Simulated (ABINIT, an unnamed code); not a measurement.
# MgO (Fm-3m): Bethe-Salpeter spectra with ABINIT, part 2 of 3

Aim: follow the lowest exciton of MgO (Fm-3m) as the mesh is refined.

ABINIT 10.8.3.22 (patched build) and the unnamed code; PBE and many-body steps on it, plane waves. Known limits of the many-body steps: not at the basis limit; coarse k mesh; bindings not settled in the k mesh.

So far. Step 5 (Excitons): The lowest state lies at 5.815 eV, 1.227 eV under the direct gap. Step 6 (Triplet (no exchange term)): The lowest triplet lies at 5.759 eV; without spin-orbit coupling triplets are dark, so no spectrum is read.

## 7. Beyond Tamm-Dancoff

Level of this step: Bethe-Salpeter equation on PBE with a scissors shift, plane waves, norm-conserving pseudopotentials (ABINIT).

Contents of run.abi:

```
acell 3*1.0 Angstrom
rprim 
  -0.000000000000 2.097001392700 2.097001392700
  2.097001392700 -0.000000000000 2.097001392700
  2.097001392700 2.097001392700 -0.000000000000
ntypat 2
znucl 12 8
natom 2
typat 1 2
xred 
  0.000000000000 0.000000000000 0.000000000000
  0.500000000000 0.500000000000 0.500000000000
pp_dirpath "pseudos"
pseudos "Mg.upf, O.upf"
ecut 38
ngkpt 4 4 4
nshiftk 1
shiftk 0 0 0
kptopt 1
chksymbreak 0
istwfk *1
occopt 1
irdwfk 1
optdriver 99
bs_calctype 1
mbpt_sciss 2.147 eV
bs_loband 6
nband 10
bs_exchange_term 1
bs_coulomb_term 11
bs_coupling 1
bs_algorithm 1
bs_freq_mesh 0 11 0.1 eV
zcut 0.15 eV
ecuteps 4
ecutwfn 19
inclvkb 2
irdscr 1
indata_prefix "in"
outdata_prefix "out"
tmpdata_prefix "tmp"
```

Launch:

```bash
$ abinit run.abi > log
```

Numbers of over 12 decimals in the logs are rounded to 6 here.

Output:

```text
.Version 10.8.3.22 of ABINIT. v10.8.2 released Aug 2026.

 Symmetries : space group Fm -3 m (#225); Bravais cF (face-center cubic)
[... echo of the input left out ...]
== DATASET  1 ==================================================================
-   mpi_nproc: 1, omp_nthreads: -1 (-1 if OMP is not activated)

--- !DatasetInfo
iteration_state: {dtset: 1, }
dimensions: {natom: 2, nkpt: 8, mband: 10, nsppol: 1, nspinor: 1, nspden: 1, mpw: 531, }
cutoff_energies: {ecut:  19.0, pawecutdg:  -1.0, }
electrons: {nelect:   1.60000000E+01, charge:   0.00000000E+00, occopt:   1.00000000E+00, tsmear:   1.00000000E-02, }

 Exciton: Calculation of dielectric properties by solving the Bethe-Salpeter equation
 in frequency domain and reciprocal space on a transitions basis set.
 Based on a program developed by L. Reining, V. Olevano, F. Sottile,
 S. Albrecht, and G. Onida. Incorporated in ABINIT by M. Giantomassi.

.Using double precision arithmetic ; gwpc =  8

[... cell and pseudopotentials left out ...]
--------------------------------------------------------------------------------

 ==== K-mesh for the wavefunctions ====
 Number of points in the irreducible wedge :     8
[... list of points left out ...]
 Together with 48 symmetry operations and time-reversal symmetry
 yields    64 points in the full Brillouin Zone.

 ==== Q-mesh for the screening function ====
 Number of points in the irreducible wedge :     8
[... list of points left out ...]
 Together with 48 symmetry operations and time-reversal symmetry
 yields    64 points in the full Brillouin Zone.

 vcoul_init : cutoff-mode = AUXILIARY_FUNCTION
 q-points for optical limit:   1
     1)      0.000010    0.000020    0.000030
 setmesh: FFT mesh size selected  =    15x   15x   15
[...]
q = (  0.728261  0.000000  0.000000) [r.l.u.]
 q = (  0.000000  0.728261  0.000000) [r.l.u.]
 q = (  0.000000  0.000000  0.728261) [r.l.u.]
 q = ( -0.000000  0.630693  0.630693) [r.l.u.]
 q = (  0.630693  0.000000  0.630693) [r.l.u.]
 q = (  0.630693  0.630693  0.000000) [r.l.u.]
 Number of electrons calculated from density =   15.9471; Expected =   16.0000
 average of density, n =  0.128132
 r_s =    1.2305
 omega_plasma =   34.5291 [eV]

. Writing resonant excitonic Hamiltonian on file out_BSR; file size=   0.00 [Gb].
. Writing coupling excitonic Hamiltonian on file out_BSC; file size=   0.00 [Gb].
. Direct diagonalization of the full excitonic Hamiltonian, Matrix size= 768
. Using LAPACK sequential version to solve FHv = ev with H positive definite.
 First excitonic eigenvalue:    5.81 [eV].
 Last  excitonic eigenvalue:   19.45 [eV].

 GW  direct gap       7.04  0.00 [eV]
 EXC direct gap       5.81  0.00 [eV]
 EXC binding energy   1.23  0.00 [eV]

 Excitonic eigenvalues up to the GW energy gap [eV]
385 (  5.81  0.00)
386 (  5.82  0.00)
387 (  5.82  0.00)

 Macroscopic dielectric function:
 omega [eV] <KS_RPA_nlf>  <GW_RPA_nlf>  <BSE>
   0.0000   2.7536   0.0000   2.4134   0.0000   2.7536  -0.0000
   0.1000   2.7538   0.0008   2.4135   0.0004   2.7538   0.0007
   0.2000   2.7546   0.0016   2.4138   0.0007   2.7546   0.0015
[...]
0.8000   2.7703   0.0064   2.4210   0.0029   2.7696   0.0061
   0.9000   2.7749   0.0073   2.4231   0.0033   2.7740   0.0069

 Writing KS-RPA macroscopic dielectric function without local fields to file: out_RPA_NLF_MDF
 Writing GW-RPA macroscopic dielectric function without local fields to file: out_GW_NLF_MDF
 Writing EXC Macroscopic dielectric function to file: out_EXC_MDF

== END DATASET(S) ==============================================================
================================================================================

 -outvars: echo values of variables after computation  --------
           etotal      0.0000000000E+00
            nband          10
             nkpt           8
          spgroup         225
 [... the other variables as echoed above ...]

 Calculation completed.
```

Numbers from this step:

| Quantity | Value |
| --- | --- |
| direct gap of the transition levels | 7.042 eV |
| transitions in the window | 384 |
| lowest state | 5.81 eV |
| binding of the lowest state below the direct gap | 1.232 eV |
| Coulomb term of one mesh cell | 1.219 eV |

The binding is 1.0 times the screened Coulomb term of one mesh cell (1.22 eV), so it is not shown settled.

The lowest state lies at 5.810 eV, 1.232 eV under the direct gap.

The ε₂ has structure finer than the step of the table below, so its rows give means over 0.5 eV, whole bins alone (the curve runs from 0 to 10.9 eV). Peaks (eV: height): BSE 5.80: 6.65, 8.20: 15.0, 9.60: 5.66; no electron-hole interaction 7.00: 3.52, 9.70: 8.62, 10.80: 5.27; Kohn-Sham, no shift 4.90: 3.79, 7.60: 8.69, 8.70: 5.33, 10.80: 12.3.

Mean over the three Cartesian directions of q; broadening 0.15 eV; transition window only. Limits: finite bands, cutoff and mesh; coarse k mesh; exciton not shown settled in the k mesh. The ε₂ by photon energy; means over each step:

```csv
photon energy (eV),BSE,no electron-hole interaction,"Kohn-Sham, no shift"
0.5,0.00378,0.00180,0.00393
1.0,0.00777,0.00366,0.00815
1.5,0.0123,0.00564,0.0130
2.0,0.0176,0.00784,0.0192
2.5,0.0245,0.0104,0.0277
3.0,0.0338,0.0134,0.0412
3.5,0.0479,0.0172,0.0674
4.0,0.0720,0.0222,0.142
4.5,0.123,0.0292,0.736
5.0,0.289,0.0403,2.17
5.5,1.95,0.0608,0.343
6.0,3.27,0.112,0.197
6.5,0.506,0.379,0.271
7.0,0.399,2.29,0.792
7.5,0.912,0.572,5.23
8.0,7.28,0.207,1.81
8.5,4.48,0.233,2.98
9.0,1.05,0.516,3.41
9.5,3.48,3.80,0.925
10.0,1.64,3.28,2.22
10.5,0.973,1.93,6.23
```

## 8. RPA with local fields (no direct term)

run.abi, as its differences from that of step 7:

```diff
@@ -29,6 +29,6 @@
 bs_exchange_term 1
-bs_coulomb_term 11
-bs_coupling 1
-bs_algorithm 1
-bs_freq_mesh 0 11 0.1 eV
+bs_coulomb_term 0
+bs_coupling 0
+bs_algorithm 2
+bs_freq_mesh 0 13 0.1 eV
 zcut 0.15 eV
@@ -38,2 +38,4 @@
 irdscr 1
+bs_haydock_niter 300
+bs_haydock_tol -0.02 0
 indata_prefix "in"
```

Launch:

```bash
$ abinit run.abi > log
```

Output:

```text
.Version 10.8.3.22 of ABINIT. v10.8.2 released Aug 2026.

 Symmetries : space group Fm -3 m (#225); Bravais cF (face-center cubic)
[... echo of the input left out ...]
== DATASET  1 ==================================================================
-   mpi_nproc: 1, omp_nthreads: -1 (-1 if OMP is not activated)

--- !DatasetInfo
iteration_state: {dtset: 1, }
dimensions: {natom: 2, nkpt: 8, mband: 10, nsppol: 1, nspinor: 1, nspden: 1, mpw: 531, }
cutoff_energies: {ecut:  19.0, pawecutdg:  -1.0, }
[...]
0.1000   2.7538   0.0008   2.4135   0.0004   2.3879   0.0003
   0.2000   2.7546   0.0016   2.4138   0.0007   2.3882   0.0007
[...]
0.8000   2.7703   0.0064   2.4210   0.0029   2.3951   0.0028
   0.9000   2.7749   0.0073   2.4231   0.0033   2.3970   0.0031

== END DATASET(S) ==============================================================
================================================================================

 -outvars: echo values of variables after computation  --------
           etotal      0.0000000000E+00
            nband          10
             nkpt           8
          spgroup         225
 [... the other variables as echoed above ...]

 Calculation completed.
```

Numbers from this step:

```
direct gap of the transition levels : 7.042 eV
transitions in the window           : 384
```

## 9. Dielectric constant by perturbation theory

This step: unnamed code; DFT, PBE, linear response to an electric field, plane waves, PAW.

ε∞ sets how strongly the crystal screens. Perturbation theory gives it with local fields and without a sum over empty bands.

Contents of input.yaml:

```yaml
crystal:
  lattice:
    - [0.0, 2.0970013927, 2.0970013927]
    - [2.0970013927, 0.0, 2.0970013927]
    - [2.0970013927, 2.0970013927, 0.0]
  atoms:
    - { symbol: Mg, position: [0.0, 0.0, 0.0] }
    - { symbol: O, position: [0.5, 0.5, 0.5] }
kpoints:
  mp_grid: { grid: [8, 8, 8] }
hamiltonian:
  xc: pbe
scf:
  occupations: { method: fixed }
dielectric: {}
```

Launch:

```bash
$ dft run input.yaml --threads 1 --pin off --max-ram 1382MiB --backend cpu --events-out ev --progress --plain --runs-dir out
```

Output:

```text
Engine: dft, aarch64-unknown-linux-gnu
Pseudopotentials: kind: paw
Pseudopotential: Mg, paw, valence charge 10, recommended cutoff 420 eV (normal), Mg.paw
Pseudopotential: O, paw, valence charge 6, recommended cutoff 420 eV (normal), O.paw
Functional definition: PBE
  parameter kappa = 0.804
  parameter beta = 0.066725
  exchange = pbe_x(kappa = kappa, mu = beta*pi^2/3)
  correlation = pbe_c(beta = beta)
[...]
site 0:
         1.98005    0.00000    0.00000
        -0.00000    1.98005    0.00000
        -0.00000   -0.00000    1.98005
    site 1:
        -1.98005   -0.00000   -0.00000
         0.00000   -1.98005   -0.00000
         0.00000    0.00000   -1.98005
  Z* charge neutrality: 6.394e-4 e pre-enforcement
  solved inside a basis spanned on kpoints, on 8×8×8 k-points, its susceptibility summed on 12×12×12: ε∞ is read to err by 7.0e-3, Z* by 1.1e-2 e (field_mesh: kpoints solves on kpoints); Z* is corrected for what the basis lacks
[key lines of the parts left out:]
SCF converged after 7 iterations
Free energy (F): -2494.122279 eV
Fermi energy:    8.296082 eV
```

Elapsed: 15 s, on 1 thread; peak memory 0.34 GiB.

The field response gives a mean ε∞ of 3.19, which the model screening below takes as its input.

## 10. Model screening

This step: ABINIT 10.8.3.22 (patched build); Bethe-Salpeter equation on PBE with a scissors shift, plane waves, norm-conserving pseudopotentials.

run.abi, as its differences from that of step 8:

```diff
@@ -29,3 +29,3 @@
 bs_exchange_term 1
-bs_coulomb_term 0
+bs_coulomb_term 21
 bs_coupling 0
@@ -37,3 +37,4 @@
 inclvkb 2
-irdscr 1
+mdf_epsinf 3.19
+irdden 1
 bs_haydock_niter 300
```

Launch:

```bash
$ abinit run.abi > log
```

Output:

```text
.Version 10.8.3.22 of ABINIT. v10.8.2 released Aug 2026.

 Symmetries : space group Fm -3 m (#225); Bravais cF (face-center cubic)
[... echo of the input left out ...]
== DATASET  1 ==================================================================
-   mpi_nproc: 1, omp_nthreads: -1 (-1 if OMP is not activated)

--- !DatasetInfo
iteration_state: {dtset: 1, }
dimensions: {natom: 2, nkpt: 8, mband: 10, nsppol: 1, nspinor: 1, nspden: 1, mpw: 531, }
cutoff_energies: {ecut:  19.0, pawecutdg:  -1.0, }
[...]
0.1000   2.7538   0.0008   2.4135   0.0004   2.7513   0.0007
   0.2000   2.7546   0.0016   2.4138   0.0007   2.7520   0.0015
[...]
0.8000   2.7703   0.0064   2.4210   0.0029   2.7668   0.0060
   0.9000   2.7749   0.0073   2.4231   0.0033   2.7710   0.0068

== END DATASET(S) ==============================================================
================================================================================

 -outvars: echo values of variables after computation  --------
           etotal      0.0000000000E+00
            nband          10
             nkpt           8
          spgroup         225
 [... the other variables as echoed above ...]

 Calculation completed.
```

This step gave:

```yaml
direct_gap_of_the_transition_levels: 7.042 eV
transitions_in_the_window: 384
coulomb_term_of_one_mesh_cell: 1.213 eV
```

The ε₂ has structure finer than the step of the table below, so its rows give means over 0.25 eV, whole bins alone (the curve runs from 0 to 13 eV). Peaks (eV: height): BSE 5.800: 6.40, 8.200: 14.8, 9.600: 5.78, 11.100: 7.19; no electron-hole interaction 7.000: 3.52, 9.700: 8.62, 10.800: 5.27; Kohn-Sham, no shift 4.900: 3.79, 7.600: 8.69, 8.700: 5.33, 10.800: 12.3, 12.000: 3.95.

Mean over the three Cartesian directions of q; broadening 0.15 eV; transition window only. Limits: finite bands, cutoff and mesh; coarse k mesh; exciton not shown settled in the k mesh. ε₂ against photon energy; means over each step:

```csv
photon energy (eV),BSE,no electron-hole interaction,"Kohn-Sham, no shift"
0.25,0.00184,9.0e-4,0.00195
0.50,0.00369,0.00180,0.00390
0.75,0.00560,0.00271,0.00599
1.00,0.00761,0.00367,0.00812
1.25,0.00972,0.00460,0.0104
1.50,0.0120,0.00563,0.0130
1.75,0.0145,0.00672,0.0158
2.00,0.0172,0.00783,0.0191
2.25,0.0203,0.00905,0.0229
2.50,0.0239,0.0104,0.0276
2.75,0.0280,0.0118,0.0333
3.00,0.0329,0.0134,0.0408
3.25,0.0389,0.0152,0.0511
3.50,0.0464,0.0171,0.0663
3.75,0.0562,0.0194,0.0906
4.00,0.0693,0.0221,0.136
4.25,0.0881,0.0252,0.238
4.50,0.117,0.0291,0.580
4.75,0.166,0.0339,2.14
5.00,0.261,0.0400,2.49
5.25,0.499,0.0483,0.718
5.50,1.44,0.0600,0.310
5.75,4.72,0.0780,0.212
6.00,3.13,0.109,0.192
6.25,0.895,0.169,0.209
6.50,0.459,0.329,0.263
6.75,0.358,0.974,0.385
7.00,0.372,2.89,0.700
7.25,0.479,1.58,1.89
7.50,0.771,0.476,6.28
7.75,1.67,0.256,4.53
8.00,6.03,0.200,1.49
8.25,11.4,0.197,1.23
8.50,3.94,0.228,2.87
8.75,1.40,0.303,4.67
9.00,0.992,0.479,3.67
9.25,1.47,0.985,1.47
9.50,4.09,3.34,0.848
9.75,3.53,6.90,0.934
10.00,1.50,2.69,1.89
10.25,0.807,1.21,4.55
10.50,0.822,1.59,5.60
10.75,1.47,4.07,10.0
11.00,4.58,4.39,7.44
11.25,6.01,2.71,2.75
11.50,5.74,1.07,2.87
11.75,5.93,0.824,2.52
12.00,2.88,1.15,3.44
12.25,1.31,2.95,2.01
12.50,1.48,5.00,0.982
12.75,1.83,6.94,1.01
```

## 11. Empty states on the mesh, 6×6×6 mesh, 22 bands

This step: DFT, PBE, plane waves, norm-conserving pseudopotentials.

Contents of run.abi:

```
acell 3*1.0 Angstrom
rprim 
  -0.000000000000 2.097001392700 2.097001392700
  2.097001392700 -0.000000000000 2.097001392700
  2.097001392700 2.097001392700 -0.000000000000
ntypat 2
znucl 12 8
natom 2
typat 1 2
xred 
  0.000000000000 0.000000000000 0.000000000000
  0.500000000000 0.500000000000 0.500000000000
pp_dirpath "pseudos"
pseudos "Mg.upf, O.upf"
ecut 38
ngkpt 6 6 6
nshiftk 1
shiftk 0.11 0.21 0.31
kptopt 3
chksymbreak 0
iscf -2
irdden 1
istwfk *1
nband 22
nbdbuf 4
tolwfr 1e-09
nstep 60
prtvol 0
indata_prefix "in"
outdata_prefix "out"
tmpdata_prefix "tmp"
```

Launch:

```bash
$ abinit run.abi > log
```

Output:

```text
.Version 10.8.3.22 of ABINIT. v10.8.2 released Aug 2026.

 Symmetries : space group Fm -3 m (#225); Bravais cF (face-center cubic)
[... echo of the input left out ...]
== DATASET  1 ==================================================================
-   mpi_nproc: 1, omp_nthreads: -1 (-1 if OMP is not activated)

--- !DatasetInfo
iteration_state: {dtset: 1, }
dimensions: {natom: 2, nkpt: 216, mband: 22, nsppol: 1, nspinor: 1, nspden: 1, mpw: 1404, }
cutoff_energies: {ecut:  38.0, pawecutdg:  -1.0, }
[...]
-2.47970   -1.25787   -1.25784   -1.25783   -0.45531    0.17305    0.17702    0.17741
   0.36285    0.75414    0.76907    0.76908    0.92367    0.96780    0.98058    1.08386
   1.08463    1.09596    1.58172    1.59667    1.59854    1.64507
 prteigrs : prtvol=0 or 1, do not print more k-points.

== END DATASET(S) ==============================================================
================================================================================

 -outvars: echo values of variables after computation  --------
            nband          22
             nkpt         216
          spgroup         225
 [... the other variables as echoed above ...]

 Calculation completed.
```

Numbers from this step:

```yaml
gap: 5.046 eV
k_of_the_valence_top: 0.0183, 0.035, 0.0517
k_of_the_conduction_bottom: 0.0183, 0.035, 0.0517
least_direct_gap: 5.046 eV
k_points_computed: 216
lowest_point_of_the_top_converged_band_above_the_valence_top: 25.00 eV
```

On this mesh the gap is 5.046 eV.

## 12. Denser, shifted k mesh (6×6×6)

This step: Bethe-Salpeter equation on PBE with a scissors shift, plane waves, norm-conserving pseudopotentials.

run.abi, as its differences from that of step 11:

```diff
@@ -20,10 +20,23 @@
 chksymbreak 0
-iscf -2
+istwfk *1
+occopt 1
+irdwfk 1
+optdriver 99
+bs_calctype 1
+mbpt_sciss 2.147 eV
+bs_loband 6
+nband 10
+bs_exchange_term 1
+bs_coulomb_term 21
+bs_coupling 0
+bs_algorithm 2
+bs_freq_mesh 0 13 0.1 eV
+zcut 0.15 eV
+ecuteps 3
+ecutwfn 19
+inclvkb 2
+mdf_epsinf 3.19
 irdden 1
-istwfk *1
-nband 22
-nbdbuf 4
-tolwfr 1e-09
-nstep 60
-prtvol 0
+bs_haydock_niter 300
+bs_haydock_tol -0.02 0
 indata_prefix "in"
```

Launch:

```bash
$ abinit run.abi > log
```

Output:

```text
.Version 10.8.3.22 of ABINIT. v10.8.2 released Aug 2026.

 Symmetries : space group Fm -3 m (#225); Bravais cF (face-center cubic)
[... echo of the input left out ...]
== DATASET  1 ==================================================================
-   mpi_nproc: 1, omp_nthreads: -1 (-1 if OMP is not activated)

--- !DatasetInfo
iteration_state: {dtset: 1, }
dimensions: {natom: 2, nkpt: 216, mband: 10, nsppol: 1, nspinor: 1, nspden: 1, mpw: 531, }
cutoff_energies: {ecut:  19.0, pawecutdg:  -1.0, }
[...]
0.1000   2.5789   0.0006   2.2911   0.0003   2.6440   0.0006
   0.2000   2.5795   0.0011   2.2914   0.0006   2.6447   0.0012
[...]
0.8000   2.5910   0.0046   2.2972   0.0023   2.6573   0.0051
   0.9000   2.5943   0.0053   2.2988   0.0026   2.6609   0.0058

== END DATASET(S) ==============================================================
================================================================================

 -outvars: echo values of variables after computation  --------
           etotal      0.0000000000E+00
            nband          10
             nkpt         216
          spgroup         225
 [... the other variables as echoed above ...]

 Calculation completed.
```

Numbers from this step:

* direct gap of the transition levels: 7.193 eV
* transitions in the window: 1296
* Coulomb term of one mesh cell: 0.8088 eV

## 13. Empty states on the mesh, 8×8×8 mesh, 22 bands

This step: DFT, PBE, plane waves, norm-conserving pseudopotentials.

Contents of run.abi:

```
acell 3*1.0 Angstrom
rprim 
  -0.000000000000 2.097001392700 2.097001392700
  2.097001392700 -0.000000000000 2.097001392700
  2.097001392700 2.097001392700 -0.000000000000
ntypat 2
znucl 12 8
natom 2
typat 1 2
xred 
  0.000000000000 0.000000000000 0.000000000000
  0.500000000000 0.500000000000 0.500000000000
pp_dirpath "pseudos"
pseudos "Mg.upf, O.upf"
ecut 38
ngkpt 8 8 8
nshiftk 1
shiftk 0.11 0.21 0.31
kptopt 3
chksymbreak 0
iscf -2
irdden 1
istwfk *1
nband 22
nbdbuf 4
tolwfr 1e-09
nstep 60
prtvol 0
indata_prefix "in"
outdata_prefix "out"
tmpdata_prefix "tmp"
```

Launch:

```bash
$ abinit run.abi > log
```

Output:

```text
.Version 10.8.3.22 of ABINIT. v10.8.2 released Aug 2026.

 Symmetries : space group Fm -3 m (#225); Bravais cF (face-center cubic)
[... echo of the input left out ...]
== DATASET  1 ==================================================================
-   mpi_nproc: 1, omp_nthreads: -1 (-1 if OMP is not activated)

--- !DatasetInfo
iteration_state: {dtset: 1, }
dimensions: {natom: 2, nkpt: 512, mband: 22, nsppol: 1, nspinor: 1, nspden: 1, mpw: 1406, }
cutoff_energies: {ecut:  38.0, pawecutdg:  -1.0, }
[...]
-2.47970   -1.25785   -1.25784   -1.25783   -0.45567    0.17513    0.17741    0.17762
   0.36067    0.75949    0.76826    0.76827    0.91673    0.97347    0.98110    1.08266
   1.08312    1.08993    1.58785    1.59771    1.59877    1.63871
 prteigrs : prtvol=0 or 1, do not print more k-points.

== END DATASET(S) ==============================================================
================================================================================

 -outvars: echo values of variables after computation  --------
            nband          22
             nkpt         512
          spgroup         225
 [... the other variables as echoed above ...]

 Calculation completed.
```

Numbers from this step:

```
gap                                                           : 4.981 eV
k of the valence top                                          : 0.0138, 0.0263, 0.0388
k of the conduction bottom                                    : 0.0138, 0.0263, 0.0388
least direct gap                                              : 4.981 eV
k points computed                                             : 512
lowest point of the top converged band, above the valence top : 24.83 eV
```

On this mesh the gap is 4.981 eV.

(Part 2 of 3 ends here.)

[Paths, hosts, dates, memory and timing lines, banners, echoed tables and standing remarks are left out of the program output.]

[Logs are printed without paths, hosts, clocks, repeated set-up lines and the standing remarks that a program may print on its own settings, such as how far it seeks lower states.]

[Runs of the session that timed out or met a known fault of the program may be left out.]

[Hosts, paths, dates, database ids (printed as entryN), source tags and the programs' standing remarks are cut or masked in the printed files.]

[G0W0 gaps are taken among the corrected bands and points alone; a level outside them can change the order at an edge.]

[Where the unnamed code stands beside ABINIT at settings called matched, ABINIT's density can come from a denser mesh and the files from another edition; pairs whose starting gaps differed by over 0.03 eV were left out, so agreement reads better than it is.]
